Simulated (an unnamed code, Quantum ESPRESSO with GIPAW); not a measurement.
**SF6: NMR parameters from first principles**

Wanted: NMR shieldings and quadrupolar couplings for each site of SF6.

Method: DFT, PBEsol, plane-wave PAW (pslibrary 1.0.0 recipes), scalar-relativistic, GIPAW; a patched development version of the program, in Quantum ESPRESSO with GIPAW 8.0dev (patched build).

This is a report of a sequence of runs, with most program output left out.

## (1) The structure

Symmetry: C2/m, No. 12, monoclinic system. The conventional cell has a = 13.803 Å, b = 8.139 Å, c = 4.749 Å, α = 90.00°, β = 95.59°, γ = 90.00°. Nearest to S lie 6 F at 1.59 Å. F has 1 S at 1.59 Å nearest. Nearest to F lie 1 S at 1.59 Å. F has 1 S at 1.59 Å nearest. Farther neighbours and most contacts between anions are not listed.

The cell is an entry of the Crystallography Open Database; it need not be the form that is stable at ambient conditions.

This structure had its atoms relaxed beforehand (DFT, PBEsol, plane-wave PAW (pslibrary 1.0.0 recipes), Quantum ESPRESSO with GIPAW), starting from the database entry, since shieldings follow bond lengths closely.

## (2) Ground state

GIPAW is a response on top of the ground state, so the wavefunctions come first. Their errors pass straight into the induced current, hence the tight threshold. No empty states are asked for: the response is solved without them. The mesh has a spacing of 0.45 Å⁻¹ at most. The PAW files were made with ld1.x from the pslibrary 1.0.0 recipes, with GIPAW reconstruction switched on (the recipe of F slightly mended, as the packaged one fails to give a sound file).

File scf.in:

```
&control
  calculation = 'scf'
  prefix = 'x'
  outdir = './tmp/'
  pseudo_dir = './'
/
&system
  ibrav = 0
  nat = 21
  ntyp = 2
  ecutwfc = 55
  ecutrho = 330
  nbnd = 72
/
&electrons
  conv_thr = 1.0d-10
  mixing_beta = 0.7
  electron_maxstep = 100
/
ATOMIC_SPECIES
  S 32.060 S.pbesol-n-kjpaw_psl.1.0.0-gipaw.UPF
  F 18.998 F.pbesol-n-kjpaw_psl.1.0.0-gipaw.UPF
CELL_PARAMETERS angstrom
  6.90140000 -4.06960000 0.00000000
  6.90140000 4.06960000 0.00000000
  -0.46230525 0.00000000 4.72684612
ATOMIC_POSITIONS crystal
  S 0.00000000 0.00000000 0.00000000
  S 0.33164611 0.33164611 0.41568448
  S 0.66835389 0.66835389 0.58431552
  F 0.47132123 0.74731902 0.40412142
  F 0.25268098 0.52867877 0.59587858
  F 0.52867877 0.25268098 0.59587858
  F 0.74731902 0.47132123 0.40412142
  F 0.20313665 0.92726719 0.87586773
  F 0.07273281 0.79686335 0.12413227
  F 0.79686335 0.07273281 0.12413227
  F 0.92726719 0.20313665 0.87586773
  F 0.41160613 0.41160613 0.19671095
  F 0.58839387 0.58839387 0.80328905
  F 0.93022854 0.93022854 0.71381869
  F 0.06977146 0.06977146 0.28618131
  F 0.25169947 0.25169947 0.63456529
  F 0.74830053 0.74830053 0.36543471
  F 0.58942744 0.86534636 0.76471591
  F 0.13465364 0.41057256 0.23528409
  F 0.41057256 0.13465364 0.23528409
  F 0.86534636 0.58942744 0.76471591
K_POINTS automatic
  2 2 3 0 0 0
```

Started as:

```
mpirun -np 4 pw.x -nk 4 -in scf.in > scf.out
```

It converged in 15 cycles to an estimated accuracy of 4e-11 Ry, on 6 irreducible k-points.

## (3) GIPAW: job nmr

A uniform field breaks periodicity, so gipaw.x applies it as a wave of small q and takes the limit. It solves for the first-order states, builds the induced current and gets the field at each nucleus by Biot–Savart; the PAW spheres add what the smooth waves miss near the nuclei. pawproj makes the reconstruction use the PAW data sets' own projectors.

File nmr.in:

```
&inputgipaw
  job = 'nmr'
  prefix = 'x'
  tmp_dir = './tmp/'
  restart_mode = 'from_scratch'
  verbosity = 'low'
  q_gipaw = 0.01
  spline_ps = .true.
  conv_threshold = 1.0d-11
  use_nmr_macroscopic_shape = .false.
  pawproj(1) = .true.
  pawproj(2) = .true.
/
```

Started as:

```
mpirun -np 4 gipaw.x -in nmr.in > nmr.out
```

The f-sum rule is met to 0.048 of 128.1 (0.04 %). Converged shieldings require that this miss be small, but a small miss does not prove them.

From the symmetric part of each tensor, with principal values σ11 ≤ σ22 ≤ σ33: σ_iso is their mean, the span is σ33 − σ11 and the skew 3(σ_iso − σ22)/span. (gipaw.x prints an anisotropy in another convention.)

```tsv
site	atom no.	atoms in cell	σ_iso (ppm)	span (ppm)	skew
S(1)	1	1	208.6	0.3	-0.89
S(2)	2	2	207.9	0.4	-0.89
F(1)	4	4	19.8	441.8	1.00
F(2)	8	4	20.8	442.8	1.00
F(3)	12	2	19.2	440.4	0.99
F(4)	14	2	20.2	439.4	1.00
F(5)	16	2	19.5	440.8	1.00
F(6)	18	4	19.4	441.5	1.00
```

The macroscopic shape term is switched off. For a spherical sample the valence susceptibility of this run would add about 6 ppm to every site, a rough estimate, since the susceptibility converges slowly and lacks part of the PAW terms. Differences within the crystal don't depend on it, but shieldings of different compounds can't be compared to better than a few ppm without it.

In this run the largest span is that of F(2) (site symmetry 1), with principal values -126.9, -126.6 and 315.9 ppm. On F(1) the most shielded direction lies along its short bond to S: a field along the bond can't mix the bonding orbital with those across it, so the paramagnetic term is smallest there. On F(2) the most shielded direction lies along its short bond to S: a field along the bond can't mix the bonding orbital with those across it, so the paramagnetic term is smallest there.

## (4) Quadrupolar couplings

33S has a quadrupole moment, which couples to the field gradient and broadens the lines. The gradient is a property of the ground-state density and needs no response; it is taken from a second code that counts the whole PAW charge. C_Q = eQV_zz/h, with Q = -0.0694 barn for 33S.

This step: DFT, PBEsol, plane-wave PAW, default files (PAW set soft_2), scalar-relativistic, field gradients (unnamed code), on the same atoms.

File input.yaml:

```yaml
crystal:
  lattice:
    - [6.9014, -4.0696, 0.0]
    - [6.9014, 4.0696, 0.0]
    - [-0.4623052515, 0.0, 4.7268461171]
  atoms:
    - { symbol: S, position: [0.0, 0.0, 0.0] }
    - { symbol: S, position: [0.3316461081, 0.3316461081, 0.4156844817] }
    - { symbol: S, position: [0.6683538919, 0.6683538919, 0.5843155183] }
    - { symbol: F, position: [0.471321233, 0.7473190201, 0.4041214163] }
    - { symbol: F, position: [0.2526809799, 0.528678767, 0.5958785837] }
    - { symbol: F, position: [0.528678767, 0.2526809799, 0.5958785837] }
    - { symbol: F, position: [0.7473190201, 0.471321233, 0.4041214163] }
    - { symbol: F, position: [0.2031366502, 0.9272671904, 0.8758677294] }
    - { symbol: F, position: [0.0727328096, 0.7968633498, 0.1241322706] }
    - { symbol: F, position: [0.7968633498, 0.0727328096, 0.1241322706] }
    - { symbol: F, position: [0.9272671904, 0.2031366502, 0.8758677294] }
    - { symbol: F, position: [0.4116061277, 0.4116061277, 0.1967109491] }
    - { symbol: F, position: [0.5883938723, 0.5883938723, 0.8032890509] }
    - { symbol: F, position: [0.9302285445, 0.9302285445, 0.7138186917] }
    - { symbol: F, position: [0.0697714555, 0.0697714555, 0.2861813083] }
    - { symbol: F, position: [0.2516994664, 0.2516994664, 0.6345652865] }
    - { symbol: F, position: [0.7483005336, 0.7483005336, 0.3654347135] }
    - { symbol: F, position: [0.5894274406, 0.8653463602, 0.7647159063] }
    - { symbol: F, position: [0.1346536398, 0.4105725594, 0.2352840937] }
    - { symbol: F, position: [0.4105725594, 0.1346536398, 0.2352840937] }
    - { symbol: F, position: [0.8653463602, 0.5894274406, 0.7647159063] }
kpoints:
  mp_grid: { grid: [3, 3, 4] }
scf:
  occupations: { method: fixed }
hamiltonian:
  xc: pbesol
  pseudopotentials: { kind: paw, frozen_core: stored }
output:
  forces: false
  stress: false
  efg: { quadrupole_moments_barn: { S: -0.0694 } }
```

Started as:

```
dft run input.yaml --threads 4 --pin off --max-ram 16384MiB --backend cpu --events-out ev --progress --plain --runs-dir out
```

Run time: 5.1 s. Hardware: 4 threads; peak memory 0.88 GiB.

## (5) Sites, surroundings and shifts

Covalently bonded atoms count as neighbours within 1.18 times the sum of their radii. Otherwise a cation's neighbours lie within 1.2 times its shortest bond (1.3 for large cations, each anion's radius taken off where they differ), and an anion's are the cations that count it.

```tsv
site	atom no.	atoms in cell	surroundings	bonds (Å)	σ_iso (ppm)	C_Q (MHz)	η_Q
S(1)	1	1	SF6	1.588	208.6	-0.01	0.15
S(2)	2	2	SF6	1.588	207.9	0.00	0.31
F(1)	4	4	bound to S	1.588	19.8	-	-
F(2)	8	4	bound to S	1.588	20.8	-	-
F(3)	12	2	bound to S	1.588	19.2	-	-
F(4)	14	2	bound to S	1.587	20.2	-	-
F(5)	16	2	bound to S	1.588	19.5	-	-
F(6)	18	4	bound to S	1.588	19.4	-	-
```

The 2 S sites spread over 0.7 ppm in shielding, from S(2) (least shielded) to S(1). The 6 F sites spread over 1.6 ppm in shielding, from F(3) (least shielded) to F(2).

Simulated spectrum: 19F MAS at 40 kHz, 11.7 T (468.9 MHz), lines broadened by 2 ppm; the axis counts ppm from the isotropic position of F(2), as −Δσ; rigid lattice, with dipolar and J couplings left out. Its lines over 1.5 % of the strongest:

```tsv
offset (ppm)	area
256.9	0.04
171.5	0.28
86.2	1.00
0.9	0.59
-84.4	0.27
-169.7	0.41
-255.0	0.13
-340.3	0.04
```

Spinning sidebands lie 85.3 ppm apart.

At this broadening the 6 sites give 1 resolved isotropic line.

## (6) What came out

- 19F shielding without shape term: 19.2, 19.4, 19.5, 19.8, 20.2, 20.8 ppm
- 33S shielding without shape term: 207.9, 208.6 ppm
- 33S size of C_Q: 0.00, 0.01 MHz

In words: 19F has 6 sites, with shieldings from 19.2 ppm (F(3)) to 20.8 ppm (F(2)), shape term left out. A shift needs a reference, δ = σ_ref − σ, fixed on measured compounds; for 19F of this kind at this level too few were at hand, or they scattered too widely about a line, so none is given. No sound run at another cutoff or mesh is at hand, so convergence rests on the f-sum rule and on experience with these files. Groups such as SF6 often reorient fast at room temperature, which averages anisotropies and couplings that this rigid-lattice calculation keeps whole. This build of gipaw.x prints that it is not audited and that its numbers are no references by themselves. It also reports spline_ps as false although the input sets it; why was not traced. The field gradients use PAW files made for PBE.

[Logs are printed without paths, hosts, clocks, repeated set-up lines and the standing remarks that a program may print on its own settings, such as how far it seeks lower states.]

[Hosts, paths, dates, database ids (printed as entryN), source tags and the programs' standing remarks are cut or masked in the printed files.]

[Where no reference line passes its bar on scatter, no shift is given, so a measured shift of this compound may stand uncompared.]
